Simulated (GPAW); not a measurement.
## SrO: what the settings do to the optical spectrum

Settings are changed, step by step, from a base run on SrO. The cell comes from an older database entry, whose edges can differ from later determinations, mostly by under a per cent.

Program: GPAW 26.7.0. Level of theory: DFT, LDA, plane-wave PAW (GPAW data sets), scalar-relativistic, RPA, optical limit. Results are calculated unless marked as measured.

This is a report of a sequence of runs, with most program output left out.

The database entry behind the starting cell differs from later determinations by our own check (about 0.5 % short), so it need not match the best structure at ambient conditions.

## 1. Starting point

It takes space group Fm-3m (No. 225, cubic). The conventional cell has a = 5.133 Å, b = 5.133 Å, c = 5.133 Å, α = 90.00°, β = 90.00°, γ = 90.00°. Sr has 6 O at 2.57 Å nearest. Nearest to O lie 6 Sr at 2.57 Å. Farther neighbours and most contacts between anions are not listed.

Structure file:

```cif
data_structure
_symmetry_space_group_name_H-M 'Fm-3m'
_symmetry_Int_Tables_number 225
_cell_length_a 5.1326
_cell_length_b 5.1326
_cell_length_c 5.1326
_cell_angle_alpha 90.000
_cell_angle_beta 90.000
_cell_angle_gamma 90.000
_cell_volume 135.21
loop_
_atom_site_label
_atom_site_type_symbol
_atom_site_symmetry_multiplicity
_atom_site_Wyckoff_symbol
_atom_site_fract_x
_atom_site_fract_y
_atom_site_fract_z
_atom_site_occupancy
Sr1 Sr 4 b 0.50000 0.00000 0.00000 1
O1 O 4 a 0.00000 0.00000 0.00000 1
```

## 2. Ground state

The self-consistent density comes first; it also tells whether there is a gap, which decides the occupations and the need for a Drude term.

This step: DFT, LDA, plane-wave PAW (GPAW data sets), scalar-relativistic, ground state (GPAW 26.7.0).

gs.py

```python
from ase import Atoms
from ase.dft.bandgap import bandgap
from gpaw import GPAW, PW, FermiDirac

atoms = Atoms(['Sr', 'O'],
              cell=[[0.000000000000, 2.566300000000, 2.566300000000],
                    [2.566300000000, 0.000000000000, 2.566300000000],
                    [2.566300000000, 2.566300000000, 0.000000000000]],
              scaled_positions=[[0.500000000000, 0.500000000000, 0.500000000000],
                                [0.000000000000, 0.000000000000, 0.000000000000]],
              pbc=[True, True, True])
atoms.calc = GPAW(mode=PW(400), xc='LDA', kpts={'size': (8, 8, 8), 'gamma': True},
                  occupations=FermiDirac(0.05), maxiter=150, txt='gs.txt')
print('energy (eV)', atoms.get_potential_energy())
print('Fermi level (eV)', atoms.calc.get_fermi_level())
print('valence electrons', atoms.calc.get_number_of_electrons())
print('gap (eV)', bandgap(atoms.calc, output=None)[0])
print('direct gap (eV)', bandgap(atoms.calc, direct=True, output=None)[0])
atoms.calc.write('gs.gpw')
```

Command:

```console
OMP_NUM_THREADS=1 python gs.py
```

Wall time 5.5 s (1 thread of Arm Neoverse V1, shared host); peak memory 0.12 GiB.

Read-outs, printed or worked out from the files:

```
energy                 : -11.74 eV
Fermi energy           : 5.849 eV
gap on the k-mesh      : 3.172 eV
direct gap on the mesh : 3.285 eV
electrons              : 16
```

There is a gap, 3.17 eV on this mesh (points off the mesh can give less), so no carriers' term is needed.

## 3. Bands for the response

At the fixed density, many empty bands are solved on the mesh of the response, since the spectrum sums over them.

This step: DFT, LDA, plane-wave PAW (GPAW data sets), scalar-relativistic, bands at fixed density (GPAW 26.7.0).

nscf.py

```python
from ase.dft.bandgap import bandgap
from gpaw import GPAW, FermiDirac

calc = GPAW('gs.gpw').fixed_density(kpts={'size': (16, 16, 16), 'gamma': True}, nbands=33, convergence={'bands': 27},
                                    occupations=FermiDirac(0.001), txt='nscf.txt')
print('gap (eV)', bandgap(calc, output=None)[0])
print('direct gap (eV)', bandgap(calc, direct=True, output=None)[0])
print('top band over the Fermi level (eV)', min(calc.get_eigenvalues(kpt=k)[26] for k in range(len(calc.get_ibz_k_points()))) - calc.get_fermi_level())
calc.write('full.gpw', mode='all')
```

Command:

```console
OMP_NUM_THREADS=1 python nscf.py
```

The job ended after 64 s (1 thread; peak memory 0.19 GiB).

## 4. Dielectric function, RPA

Local fields let the induced charge screen the field inside the cell, which as a rule lowers ε, most along directions where the density is uneven.

This step: DFT, LDA, plane-wave PAW (GPAW data sets), scalar-relativistic, RPA, optical limit (GPAW 26.7.0).

df.py

```python
from gpaw.response.df import DielectricFunction

df = DielectricFunction('full.gpw', frequencies={'type': 'nonlinear', 'domega0': 0.03, 'omega2': 8},
                        ecut=30,
                        eta=0.2,
                        nbands=27,
                        txt='df.txt')
for direction in ['x']:
    df.get_dielectric_function(xc='RPA', direction=direction, filename=f'df_{direction}.csv')
```

Command:

```console
OMP_NUM_THREADS=1 python df.py
```

The job ended after 12 s (1 thread; peak memory 0.2 GiB).

Read-outs, printed or worked out from the files:

```
electronic dielectric constant ε∞, mean over x, y and z (by symmetry where fewer were run) : 3.765
main peak of Im epsilon, first axis                                                        : 9.355 eV
centre of weight of the strongest loss peak in the window                                  : 14.93 eV
```

The Im ε, E ∥ x has structure finer than the step of the table below, so its rows give means over 1 eV, whole bins alone (the curve runs from 0 to 25.0 eV). Peaks (eV: height): 7.6: 3.42, 9.3: 4.58, 13.3: 1.78.

Values under the direct gap are tails of Lorentzian lines. Im ε, E ∥ x against photon energy; means over each step:

photon energy (eV), Im ε, E ∥ x and a bar:
```
        1       0.02 
        2       0.06 
        3       0.30 ##
        4       1.35 ###########
        5       2.08 #################
        6       2.57 #####################
        7       3.11 ##########################
        8       3.19 ###########################
        9       3.61 ##############################
       10       3.52 #############################
       11       2.41 ####################
       12       1.40 ############
       13       1.38 ###########
       14       1.45 ############
       15       0.80 ######
       16       0.49 ####
       17       0.75 ######
       18       0.91 #######
       19       0.93 ########
       20       0.78 ######
       21       0.79 ######
       22       0.85 #######
       23       0.97 ########
       24       1.47 ############
```

## 5. Fewer bands

Against step 4, at the same geometry, the band count changes.

How many empty bands does the window need?

df.py: that of step 4 with these lines changed.

```diff
@@ -5,3 +5,3 @@
                         eta=0.2,
-                        nbands=27,
+                        nbands=14,
                         txt='df.txt')
```

Command:

```console
OMP_NUM_THREADS=1 python df.py
```

Run time: 6.7 s. Hardware: 1 thread; peak memory 0.2 GiB.

This step gave:

```
electronic dielectric constant ε∞, mean over x, y and z (by symmetry where fewer were run) : 3.573
main peak of Im epsilon, first axis                                                        : 9.360 eV
```

The runs together. The Im ε by photon energy; read off at these points:

```csv
photon energy (eV),base run,fewer bands
0.0,0,0
1.0,0.0234,0.0238
2.0,0.0618,0.0628
3.0,0.218,0.222
4.0,1.43,1.45
5.0,2.09,2.14
6.0,2.56,2.63
7.0,3.07,3.16
7.6,3.42,3.54
8.0,3.34,3.48
9.0,3.51,3.65
9.3,4.52,4.71
10.0,3.39,3.59
11.0,2.42,2.60
12.0,1.38,1.51
13.0,1.40,-
13.3,1.77,-
14.0,1.44,-
15.0,0.789,-
16.0,0.470,-
17.0,0.775,-
18.0,0.909,-
19.0,0.917,-
20.0,0.768,-
21.0,0.780,-
22.0,0.849,-
23.0,0.910,-
24.0,1.45,-
```

ε∞ goes from 3.77 to 3.57 and the main peak hardly moves (9.355 to 9.360 eV), at about the same cost with the bands' step included (this step alone took 6.7 s, against 12 s).

The most distinct maxima of the Im ε (base run) lie at 7.61, 9.35 and 13.34 eV, the highest at 9.35 eV. 

## 6. Bootstrap kernel with scissors of 1.5 eV

A long-range kernel whose strength is iterated with ε.

This step: DFT, LDA, plane-wave PAW (GPAW data sets), scalar-relativistic, linear-response TDDFT with the bootstrap kernel, optical limit (GPAW 26.7.0).

df.py

```python
from gpaw.response.df import DielectricFunction

df = DielectricFunction('full.gpw', frequencies={'type': 'nonlinear', 'domega0': 0.03, 'omega2': 8},
                        ecut=30,
                        eta=0.2,
                        nbands=27,
                        eshift=1.5,
                        txt='df.txt')
for direction in ['x']:
    df.get_dielectric_function(xc='Bootstrap', direction=direction, filename=f'df_{direction}.csv')
```

Command:

```console
OMP_NUM_THREADS=1 python df.py
```

The job ended after 11 s (1 thread; peak memory 0.2 GiB).

This step gave:

```
electronic dielectric constant ε∞, mean over x, y and z (by symmetry where fewer were run) : 4.058
main peak of Im epsilon, first axis                                                        : 10.67 eV
centre of weight of the strongest loss peak in the window                                  : 16.33 eV
```

The Im ε has structure finer than the step of the table below, so its rows give means over 1 eV, whole bins alone (the curve runs from 0 to 25.0 eV). Peaks (eV: height): base run 7.6: 3.42, 9.3: 4.58, 13.3: 1.78; bootstrap kernel with scissors of 1.5 eV 8.6: 4.71, 10.7: 4.78, 14.8: 1.67.

The runs together. The Im ε by photon energy; means over each step:

```csv
photon energy (eV),base run,bootstrap kernel with scissors of 1.5 eV
1,0.0240,0.0194
2,0.0646,0.0451
3,0.298,0.0922
4,1.35,0.248
5,2.08,1.85
6,2.57,3.76
7,3.11,4.25
8,3.19,4.42
9,3.61,4.35
10,3.52,3.60
11,2.41,3.84
12,1.40,2.39
13,1.38,1.51
14,1.45,1.03
15,0.799,1.48
16,0.489,0.999
17,0.747,0.517
18,0.912,0.634
19,0.926,0.890
20,0.777,0.978
21,0.786,0.882
22,0.853,0.811
23,0.970,0.917
24,1.47,0.983
```

ε∞ goes from 3.77 to 4.06, the main peak goes from 9.35 to 10.7 eV and the centre of weight of the strongest loss peak goes from 14.9 to 16.3 eV, at about the same cost with the bands' step included (this step alone took 11 s, against 12 s). Kernel and scissors change together here, so their effects are mixed.

## 7. Tetrahedron sum

Another way to do the sum over the zone.

This step: DFT, LDA, plane-wave PAW (GPAW data sets), scalar-relativistic, RPA, optical limit (GPAW 26.7.0).

df.py

```python
from gpaw.response.df import DielectricFunction

df = DielectricFunction('full.gpw', frequencies={'type': 'nonlinear', 'domega0': 0.03, 'omega2': 8},
                        ecut=30,
                        eta=0.2,
                        nbands=27,
                        integrationmode='tetrahedron integration',
                        txt='df.txt')
for direction in ['x']:
    df.get_dielectric_function(xc='RPA', direction=direction, filename=f'df_{direction}.csv')
```

Command:

```console
OMP_NUM_THREADS=1 python df.py
```

Wall time 14 s (1 thread); peak memory 0.22 GiB.

This step gave:

* electronic dielectric constant ε∞, mean over x, y and z (by symmetry where fewer were run): 3.759
* main peak of Im epsilon, first axis: 9.381 eV
* centre of weight of the strongest loss peak in the window: 14.95 eV

The tetrahedron sum gives smoother curves; where it departs from the point sum, at least one of the two isn't converged on this mesh.

The Im ε has structure finer than the step of the table below, so its rows give means over 1 eV, whole bins alone (the curve runs from 0 to 25.0 eV). Peaks (eV: height): base run 7.6: 3.42, 9.3: 4.58, 13.3: 1.78; tetrahedron sum 7.5: 3.51, 9.3: 4.54, 13.3: 1.85.

The runs together. Table of Im ε by photon energy; means over each step:

```csv
photon energy (eV),base run,tetrahedron sum
1,0.0240,0.0233
2,0.0646,0.0617
3,0.298,0.256
4,1.35,1.29
5,2.08,2.09
6,2.57,2.59
7,3.11,3.17
8,3.19,3.23
9,3.61,3.52
10,3.52,3.56
11,2.41,2.44
12,1.40,1.42
13,1.38,1.38
14,1.45,1.41
15,0.799,0.840
16,0.489,0.493
17,0.747,0.751
18,0.912,0.906
19,0.926,0.929
20,0.777,0.786
21,0.786,0.784
22,0.853,0.855
23,0.970,0.966
24,1.47,1.47
```

ε∞ hardly moves (3.765 to 3.759), the main peak goes from 9.35 to 9.38 eV and the centre of weight of the strongest loss peak hardly moves (14.93 to 14.95 eV), at about the same cost with the bands' step included (this step alone took 14 s, against 12 s).

## 8. Coarser mesh, 8×8×8

A change of the response mesh tests the sum over the zone.

This step: DFT, LDA, plane-wave PAW (GPAW data sets), scalar-relativistic, bands at fixed density (GPAW 26.7.0).

nscf.py: that of step 3 with these lines changed.

```diff
@@ -3,3 +3,3 @@
 
-calc = GPAW('gs.gpw').fixed_density(kpts={'size': (16, 16, 16), 'gamma': True}, nbands=33, convergence={'bands': 27},
+calc = GPAW('gs.gpw').fixed_density(kpts={'size': (8, 8, 8), 'gamma': True}, nbands=33, convergence={'bands': 27},
                                     occupations=FermiDirac(0.001), txt='nscf.txt')
```

Command:

```console
OMP_NUM_THREADS=1 python nscf.py
```

It took 13 s on 1 thread; peak memory 0.14 GiB.

Against step 3 (now k-mesh 8×8×8), the gap on the k-mesh stays at 3.17 eV.

## 9. Dielectric function on the coarser mesh, 8×8×8

This step: DFT, LDA, plane-wave PAW (GPAW data sets), scalar-relativistic, RPA, optical limit (GPAW 26.7.0).

df.py: that of step 7 with these lines changed.

```diff
@@ -6,3 +6,2 @@
                         nbands=27,
-                        integrationmode='tetrahedron integration',
                         txt='df.txt')
```

Command:

```console
OMP_NUM_THREADS=1 python df.py
```

Elapsed: 3.8 s, on 1 thread; peak memory 0.19 GiB.

Read-outs, printed or worked out from the files:

- electronic dielectric constant ε∞, mean over x, y and z (by symmetry where fewer were run): 3.769
- centre of weight of the strongest loss peak in the window: 15.14 eV

The sum runs over mesh points 0.27 Å⁻¹ apart with no interpolation, so peaks are partly noise of the mesh and static values carry its error.

The Im ε has structure finer than the step of the table below, so its rows give means over 0.5 eV, whole bins alone (the curve runs from 0 to 25.0 eV). Peaks (eV: height): base run 7.61: 3.42, 9.35: 4.58, 13.34: 1.78; dielectric function on the coarser mesh, 8×8×8 4.61: 2.64, 5.92: 3.05, 7.10: 3.74, 9.35: 5.14, 13.34: 1.99, 24.66: 1.71.

The runs together. Im ε against photon energy; means over each step:

```csv
photon energy (eV),base run,"dielectric function on the coarser mesh, 8×8×8"
0.5,0.0111,0.0112
1.0,0.0236,0.0237
1.5,0.0393,0.0397
2.0,0.0624,0.0633
2.5,0.105,0.108
3.0,0.238,0.266
3.5,0.759,0.762
4.0,1.37,1.25
4.5,1.79,2.13
5.0,2.08,1.70
5.5,2.35,2.48
6.0,2.58,2.75
6.5,2.77,2.48
7.0,3.10,3.36
7.5,3.40,3.36
8.0,3.27,3.10
8.5,2.81,2.96
9.0,3.56,3.46
9.5,4.29,4.43
10.0,3.43,3.19
10.5,2.99,3.17
11.0,2.41,2.50
11.5,1.87,1.74
12.0,1.39,1.34
12.5,1.03,1.08
13.0,1.39,1.45
13.5,1.67,1.70
14.0,1.45,1.35
14.5,1.18,1.17
15.0,0.784,0.930
15.5,0.527,0.446
16.0,0.471,0.424
16.5,0.591,0.631
17.0,0.767,0.720
17.5,0.846,0.876
18.0,0.912,0.977
18.5,0.946,0.950
19.0,0.925,0.862
19.5,0.854,0.854
20.0,0.768,0.711
20.5,0.750,0.807
21.0,0.782,0.801
21.5,0.831,0.848
22.0,0.853,0.836
22.5,0.865,0.876
23.0,0.930,0.897
23.5,1.25,1.30
24.0,1.46,1.42
24.5,1.67,1.61
```

ε∞ stays at 3.77 and the centre of weight of the strongest loss peak goes from 14.9 to 15.1 eV, in 23 % of the base run's time with the bands' step included (this step alone took 3.8 s, against 12 s).

## 10. Cost and result

Times include the step that made the bands; memory is that of the last step alone.

Times are for 1 thread of Arm Neoverse V1, shared host. The series side by side:

```csv
no.,run,"electronic dielectric constant ε∞, mean over x, y and z (by symmetry where fewer were run)",time,memory (GiB)
1,"dielectric function, RPA",3.765,76 s,0.2
2,fewer bands,3.573,71 s,0.2
3,bootstrap kernel with scissors of 1.5 eV,4.058,76 s,0.2
4,tetrahedron sum,3.759,78 s,0.22
5,"dielectric function on the coarser mesh, 8×8×8 (k not converged)",3.769,17 s,0.19
```

## 11. What came out

```yaml
electronic_dielectric_constant_eps_infinity_mean_over_x_y_and_z_by_symmetry_where_fewer_were_run_rpa: 3.77
main_peak_of_im_epsilon_first_axis: 9.35 eV
centre_of_weight_of_the_strongest_loss_peak_in_the_window_first_axis: 14.9 eV
```

ε∞ moves most in “bootstrap kernel with scissors of 1.5 eV” (+8 %) and “fewer bands” (-5 %). It changes by under 1 % in “tetrahedron sum” and “dielectric function on the coarser mesh, 8×8×8”. On the mesh the gap is 3.17 eV and the least direct gap 3.29 eV, so on this mesh the band edges lie at different points. Across the runs of step 10 the electronic dielectric constant ε∞, mean over x, y and z (by symmetry where fewer were run) runs from 3.57 (fewer bands) to 4.06 (bootstrap kernel with scissors of 1.5 eV), while the wall time spans a factor of 4.5. In the base spectrum excitons and phonon-assisted transitions are missing; LDA gaps are as a rule too small, which pulls the onset down and ε∞ up. Long-range and bootstrap kernels model the attraction of electron and hole only roughly. The sum runs over mesh points, so small or evenly spaced maxima can still be ripples of the mesh. In this version of GPAW the matrix elements of the optical limit are incomplete, which can lower ε − 1 by up to a tenth where first-row anions or d states rule, and shift it by more in d metals.

[Machine, clock and banner lines and Python warnings are left out of the logs.]

[Logs are printed without paths, hosts, clocks, repeated set-up lines and the standing remarks that a program may print on its own settings, such as how far it seeks lower states.]

[Hosts, paths, dates, database ids (printed as entryN), source tags and the programs' standing remarks are cut or masked in the printed files.]
